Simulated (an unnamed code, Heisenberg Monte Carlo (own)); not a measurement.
**CrTe2: the spin model worked by hand**

Task: from a short table of exchange couplings for CrTe2, derive the molecular field and what follows from it.

Calculated with the unnamed code; PBE with U = 3.5 eV on Cr d; plane-wave spin-polarised DFT, collinear, PAW, exchange couplings from one run's states; PAW set soft_1.

## 1. Set-up

It takes space group P-3m1 (No. 164, trigonal). The conventional cell has a = 3.863 Å, b = 3.863 Å, c = 6.200 Å, α = 90.00°, β = 90.00°, γ = 120.00°. Cr has 6 Te at 2.71 Å nearest. Nearest to Te lie 3 Cr at 2.71 Å. Farther neighbours and most contacts between anions are not listed.

## 2. What the run gave

input.yaml reads:

```yaml
crystal:
  lattice:
    - [3.8632595901, 0.0, 0.0]
    - [-1.9316297951, 3.3456809465, 0.0]
    - [0.0, 0.0, 12.3991064244]
  atoms:
    - { symbol: Cr, position: [0.0, 0.0, 0.25], spin: 3.4 }
    - { symbol: Cr, position: [0.0, 0.0, 0.75], spin: -3.4 }
    - { symbol: Te, position: [0.33333333, 0.66666667, 0.126062265] }
    - { symbol: Te, position: [0.33333333, 0.66666667, 0.626062265] }
    - { symbol: Te, position: [0.66666667, 0.33333333, 0.373937735] }
    - { symbol: Te, position: [0.66666667, 0.33333333, 0.873937735] }
magnetization:
  spin_polarized: true
kpoints:
  mp_grid: { grid: [8, 8, 2] }
  band_path:
    path:
      - [0.0, 0.0, 0.0]
      - [0.5, 0.0, 0.0]
      - [0.3333333333, 0.3333333333, 0.0]
      - [0.0, 0.0, 0.0]
      - [0.0, 0.0, 0.5]
      - [0.5, 0.0, 0.5]
      - [0.3333333333, 0.3333333333, 0.5]
    npoints: 11
hamiltonian:
  xc: pbe
  hubbard:
    sites: [{ species: Cr, l: d, u_eff: 3.5, starting_ns: occupation_matrices }]
    projectors: ortho-atomic
  pseudopotentials: { kind: paw, paw: { folder: soft_1 } }
scf:
  occupations: { method: fermi_dirac, width: 0.05 }
  lower_state_search: "off"
output:
  write_bands: true
  eigenstates:
    nscf_kmesh: { grid: [10, 10, 3] }
    top_band: c92
    exchange_couplings: { magnetic: [{ species: Cr }] }
checkpoint:
  read: ground.run
```

Started as:

```sh
dft run input.yaml --threads 4 --pin off --max-ram 8192MiB --backend cpu --events-out ev --progress --plain --runs-dir out
```

Numbers of over 12 decimals in the logs are rounded to 6 here.

The log of the run:

```text
[...]
k-point 1 ↑: bands = [... 42 lower, 9.8314, 10.3890, 10.3890, 10.6896, 10.6896, 12.2579, 12.2579, 12.9306, ... 10 higher]
  k-point 2 ↑: bands = [... 42 lower, 9.3973, 9.9879, 10.0199, 10.4547, 10.7236, 11.5482, 12.1101, 12.8931, ... 10 higher]
  k-point 19 ↓: bands = [... 42 lower, 7.5493, 7.8325, 8.2044, 8.6131, 8.9394, 10.8953, 11.1274, 13.2556, ... 10 higher]
Occupation matrices written to <dir>
[key lines of the parts left out:]
SCF converged after 12 iterations
Magnetization: -0.0000 μB (46.0000 up, 46.0000 down)
Free energy (F): -34672.694296 eV
Fermi energy:    9.604728 eV
```

Run time: 9.8 min. Hardware: 4 threads of Arm Neoverse V1, shared host; peak memory 3.6 GiB.

This run about the antiferromagnetic state, at constrained moments, gave the couplings below. The convention is E = −Σ J_ij e_i·e_j over ordered pairs of unit vectors, so every pair counts twice and J > 0 favours parallel moments. The Cr atoms that carry the moments see the same couplings, so one of them stands for all; s is +1 for neighbours whose moment is parallel in this state and −1 for opposed ones.

```tsv
distance (Å)	neighbours z	s	J (meV)
3.86	6	+1	12.6
6.20	2	-1	1.38
6.69	6	+1	1.37
7.30	12	-1	0.0756
7.73	6	+1	-0.583
9.12	6	-1	-1.95
9.12	6	-1	-0.141
9.91	12	-1	-0.174
10.22	12	+1	-0.502
```

Shells beyond 10.22 Å are left out: from this cut on the running sum stays, over the next shells, within 2.5 % of the sum out to 11.6 Å, so closeness to the program's value is partly built in; the exercise shows the formula.

## 3. The molecular field

Replace the neighbours of one spin by their thermal mean, ⟨e_j⟩ = s_j m ẑ. Since each pair enters the energy twice, the spin feels E = −h e_z with h = 2 J₀ m and J₀ = Σ z s J. A classical unit vector in this field has m = L(h/k_BT), and the Langevin function starts as L(x) ≈ x/3. A solution with m ≠ 0 first appears where 2 J₀/(3 k_BT) = 1.

| distance (Å) | z × s × J | term (meV) | running J₀ (meV) | 2 J₀/3k_B (K) |
| --- | --- | --- | --- | --- |
| 3.86 | 6 × (+1) × (12.6) | 75.6 | 75.6 | 585 |
| 6.20 | 2 × (-1) × (1.38) | -2.76 | 72.8 | 564 |
| 6.69 | 6 × (+1) × (1.37) | 8.22 | 81.1 | 627 |
| 7.30 | 12 × (-1) × (0.0756) | -0.907 | 80.2 | 620 |
| 7.73 | 6 × (+1) × (-0.583) | -3.50 | 76.7 | 593 |
| 9.12 | 6 × (-1) × (-1.95) | 11.7 | 88.4 | 684 |
| 9.12 | 6 × (-1) × (-0.141) | 0.846 | 89.2 | 690 |
| 9.91 | 12 × (-1) × (-0.174) | 2.09 | 91.3 | 706 |
| 10.22 | 12 × (+1) × (-0.502) | -6.02 | 85.3 | 660 |

With k_B = 0.08617 meV/K: T = 2 × 85.26 / (3 × 0.08617) = 660 K. The program, summing all shells, gives 662 K.

## 4. A check against total energies

The energy of a collinear order is −Σ z s J a spin, with the signs s of that order. Summed by program over every pair out to 11.6 Å, against the free energies of self-consistent runs at a smearing of 0.05 eV (meV a magnetic atom, above «antiferro q=(0,0,1/2) +−»; q in fractions of the reciprocal vectors of the smallest cell):

| typed order | from the couplings | self-consistent | largest moment (μB) |
| --- | --- | --- | --- |
| ferro + | 21.9 | 38.5 | 3.34 |
| antiferro q=(0,1/2,0) +− | 109 | 124 | 3.32 |

## 5. Outcome

```
J₀ from the table                     : 85.3 meV
mean-field temperature by hand        : 660 K
mean-field temperature of the program : 662 K
```

**Reading.** The table gives J₀ = 85.3 meV and a mean-field temperature of 660 K, 0.42 % from the program's value. Summed by distance, the neighbours at 3.86 Å support the order most, with 75.6 meV. The negative terms, 4 of 9, work against the order and lower J₀ by 13.2 meV together. The couplings miss the energies of the other orders by up to 43 %; leaving out the last 1 Å of pairs moves the sums by up to 1.12 meV. Fluctuations lower the estimate: 439 K by Tyablikov, 440 K by Monte Carlo (own code), smoothed heat-capacity peak and 492 K by its susceptibility peak, against 662 K in mean field. The measured 320 K (Curie temperature; “Stability of the In-Plane Room Temperature van der Waals Ferromagnet Chromium Ditelluride and Its Conversion to Chromium-Interleaved CrTe2 Compounds” (2023, arxiv:2301.09127)) is not set against the computed temperatures: the state computed is of another kind than the measured one, or its couplings lead away from it.

Caveats: This exercise is set only for crystals whose listed pairs give the program's mean-field value within 4 %, so that agreement is no test of the method. Temperatures are for classical spins of fixed length. The cell is a computed entry of a database, at its computed volume; whether it is the phase that this substance takes at low temperature was not checked, so the results belong to this structure alone. The program's own search for lower states was off in the run that this rests on. This state has no gap, for one spin at least. Whether the real crystal is a metal was not checked: correlation or a distortion that this level or cell lacks can open a gap in such compounds, and a U can create order in a metal.

[Logs and program files are shortened in this print: banners, set-up blocks, solver, clock and traceback lines can be left out without a mark of their own.]

[Logs are printed without paths, hosts, clocks, repeated set-up lines and the standing remarks that a program may print on its own settings, such as how far it seeks lower states.]

[Hosts, paths, dates, database ids (printed as entryN), source tags and the programs' standing remarks are cut or masked in the printed files.]

[Where a cell is said to come from a database of computed structures, the database is the Materials Project.]
